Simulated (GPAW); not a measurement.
**GeSe (Pnma): G0W0 on several meshes in GPAW**

Aim: the GW shift of GeSe (Pnma) against the k mesh.

Main program and level: GPAW 26.7.0; PBE and many-body steps on it, plane waves.

Report form: the programs' logs are mostly left out.

The database entry behind the starting cell differs from later determinations by our own check (about 0.3 % short), so it need not match the best structure at ambient conditions.

## Step 1: The structure

Symmetry: Pnma, No. 62, orthorhombic system. The conventional cell has a = 10.790 Å, b = 3.820 Å, c = 4.380 Å, α = 90.00°, β = 90.00°, γ = 90.00°. Nearest to Ge lie 3 Se at 2.54 to 2.58 Å. Se has 3 Ge at 2.54 to 2.58 Å nearest. Farther neighbours and most contacts between anions are not listed.

As a file:

```cif
data_structure
_symmetry_space_group_name_H-M 'Pnma'
_symmetry_Int_Tables_number 62
_cell_length_a 10.7900
_cell_length_b 3.8200
_cell_length_c 4.3800
_cell_angle_alpha 90.000
_cell_angle_beta 90.000
_cell_angle_gamma 90.000
_cell_volume 180.53
loop_
_atom_site_label
_atom_site_type_symbol
_atom_site_symmetry_multiplicity
_atom_site_Wyckoff_symbol
_atom_site_fract_x
_atom_site_fract_y
_atom_site_fract_z
_atom_site_occupancy
Ge1 Ge 4 c 0.12100 0.75000 0.89400 1
Se1 Se 4 c 0.85200 0.75000 0.49700 1
```

The cell and positions come from the Crystallography Open Database and are kept as given unless a step says otherwise.

## Step 2: Empty states on the mesh, 2×4×4 mesh, 419 bands

This step: GPAW 26.7.0; DFT, PBE, plane waves, PAW.

The sums over transitions need many empty states on a uniform mesh; this step solves for them.

Contents of run.py:

```python
import json
import numpy as np
from gpaw.mpi import world
from gpaw import GPAW

calc = GPAW('gs.gpw').fixed_density(kpts={'size': (2, 4, 4), 'gamma': True},
    parallel={'domain': 1, 'band': 1},
    txt='nscf.txt')
calc.diagonalize_full_hamiltonian(nbands=419)
calc.write('full.gpw', mode='all')
res = {}
kpts = calc.get_ibz_k_points()
res['kpts'] = kpts
res['eigenvalues'] = [calc.get_eigenvalues(kpt=k) for k in range(len(kpts))]
res['n_electrons'] = calc.get_number_of_electrons()

if world.rank == 0:
    with open('result.json', 'w') as f:
        json.dump(res, f, default=lambda x: x.tolist())
```

Run with:

```
> mpirun -n 8 gpaw python run.py
```

It took 2.2 min on 8 MPI ranks of Intel Xeon Platinum 8259CL at 2.50GHz (Skylake/Cascade Lake), shared host; peak memory 11 GiB; 18 min of CPU time.

This step gave:

- gap: 0.7203 eV
- k of the valence top: 0, 0, 0
- k of the conduction bottom: 0, 0, 0
- least direct gap: 0.7203 eV
- k points computed: 20
- lowest point of the top converged band, above the valence top: 87.1071 eV

On this mesh the gap is 0.720 eV.

## Step 3: 2×4×4

G0W0 replaces the xc potential by the self-energy, built once from these orbitals. Only a window of levels is corrected, while the sums run over the empty bands that the input names.

This step: G0W0 on PBE, plane waves, PAW.

Contents of run.py:

```python
import json
import numpy as np
from gpaw.mpi import world
from gpaw.response.g0w0 import G0W0

gw = G0W0('full.gpw',
    filename='gw',
    kpts=[0],
    bands=(18, 22),
    ecut=60,
    nbands=190,
    integrate_gamma='WS',
    ppa=True)
gw.calculate()
res = {mode: {k: v for k, v in r.items() if k != 'sigma_eskwn'}
       for mode, r in gw.all_results.items()}

if world.rank == 0:
    with open('result.json', 'w') as f:
        json.dump(res, f, default=lambda x: x.tolist())
```

Run with:

```
> mpirun -n 8 gpaw python run.py
```

The job ended after 2.4 min (8 MPI ranks; peak memory 3.2 GiB; 19 min of CPU time).

Numbers from this step:

* G0W0 gap on the points computed: 0.9491 eV
* least direct G0W0 gap on the computed points: 0.9491 eV
* Z at the valence top: 0.7813
* Z at the conduction bottom: 0.7928
* starting gap on the mesh: 0.7203 eV
* k of the valence top: 0, 0, 0
* k of the conduction bottom: 0, 0, 0

The gap on the mesh goes from 0.72 eV to 0.95 eV, a correction of +0.23 eV.

## Step 4: Empty states on the mesh, 1×2×2 mesh, 200 bands

This step: DFT, PBE, plane waves, PAW.

Contents of run.py:

```python
import json
import numpy as np
from gpaw.mpi import world
from gpaw import GPAW

calc = GPAW('gs.gpw').fixed_density(kpts={'size': (1, 2, 2), 'gamma': True},
    nbands=233,
    convergence={'bands': 200},
    txt='nscf.txt')
calc.write('full.gpw', mode='all')
res = {}
kpts = calc.get_ibz_k_points()
res['kpts'] = kpts
res['eigenvalues'] = [calc.get_eigenvalues(kpt=k) for k in range(len(kpts))]
res['n_electrons'] = calc.get_number_of_electrons()

if world.rank == 0:
    with open('result.json', 'w') as f:
        json.dump(res, f, default=lambda x: x.tolist())
```

Run with:

```
> mpirun -n 8 gpaw python run.py
```

The job ended after 19 s (8 MPI ranks; peak memory 1.7 GiB; 2.5 min of CPU time).

Numbers from this step:

- gap: 0.7203 eV
- k of the valence top: 0, 0, 0
- k of the conduction bottom: 0, 0, 0
- least direct gap: 0.7203 eV
- k points computed: 4
- lowest point of the top converged band, above the valence top: 48.64 eV

On this mesh the gap is 0.720 eV.

## Step 5: 1×2×2

This step: G0W0 on PBE, plane waves, PAW.

Contents of run.py:

```python
import json
import numpy as np
from gpaw.mpi import world
from gpaw.response.g0w0 import G0W0

gw = G0W0('full.gpw',
    filename='gw',
    kpts=[0],
    bands=(18, 22),
    ecut=60,
    nbands=190,
    integrate_gamma='WS',
    ppa=True)
gw.calculate()
res = {mode: {k: v for k, v in r.items() if k != 'sigma_eskwn'}
       for mode, r in gw.all_results.items()}

if world.rank == 0:
    with open('result.json', 'w') as f:
        json.dump(res, f, default=lambda x: x.tolist())
```

Run with:

```
> mpirun -n 8 gpaw python run.py
```

The job ended after 16 s (8 MPI ranks; peak memory 2.2 GiB; 2 min of CPU time).

Numbers from this step:

```yaml
g0w0_gap_on_the_points_computed: 0.9683 eV
least_direct_g0w0_gap_on_the_computed_points: 0.9683 eV
z_at_the_valence_top: 0.7790
z_at_the_conduction_bottom: 0.7895
starting_gap_on_the_mesh: 0.7203 eV
k_of_the_valence_top: 0, 0, 0
k_of_the_conduction_bottom: 0, 0, 0
```

Against G0W0 in GPAW (2×4×4 mesh, 190 bands, screening to 60 eV, Godby-Needs plasmon pole), the gap moves by +0.019 eV.

## Step 6: The runs together

Times are wall times on 8 MPI ranks of Intel Xeon Platinum 8259CL at 2.50GHz (Skylake/Cascade Lake), shared host, good to a factor of about two.

| run | mesh | bands | screening cutoff (eV) | DFT gap (eV) | gap on the mesh (eV) | direct (eV) | time |
| --- | --- | --- | --- | --- | --- | --- | --- |
| 2×4×4 | 2×4×4 | 190 | 60 | 0.720 | 0.949 | 0.949 | 2.4 min |
| 1×2×2 | 1×2×2 | 190 | 60 | 0.720 | 0.968 | 0.968 | 16 s |

## Step 7: What came out

```
2×4×4        : 0.949 eV
1×2×2        : 0.968 eV
known limits : not at the basis limit; no spin-orbit coupling; coarse k mesh
```

1×2×2: +0.019 eV against 2×4×4. Bands and cutoff are finite, so the gap is not at the basis limit. The miss can reach some tenths of an eV and take either sign; the mesh is an error of its own. These stock PAW sets were not made for GW; the filled d or f shell of Ge and Se lies in the frozen core, which bears on start and correction. In the G0W0 runs levels were corrected at 1 k point alone, so a gap called «on the mesh» is the least over those, and an edge elsewhere would be missed. A denser mesh or path gives a starting gap of 0.63 eV: the GW mesh misses a band edge, so its gaps are not the fundamental one. The 2×4×4 mesh is coarse for this cell, which bears on the long-range parts of exchange and screening. Mesh or cutoff lie under what a gap needs, so these runs test behaviour and cost; their gaps are not to be quoted. The many-body steps are scalar-relativistic: spin-orbit coupling is not in them.

[Paths, hosts, dates, memory and timing lines, banners, echoed tables and standing remarks are left out of the program output.]

[Logs are printed without paths, hosts, clocks, repeated set-up lines and the standing remarks that a program may print on its own settings, such as how far it seeks lower states.]

[Runs of the session that timed out or met a known fault of the program may be left out.]

[Hosts, paths, dates, database ids (printed as entryN), source tags and the programs' standing remarks are cut or masked in the printed files.]
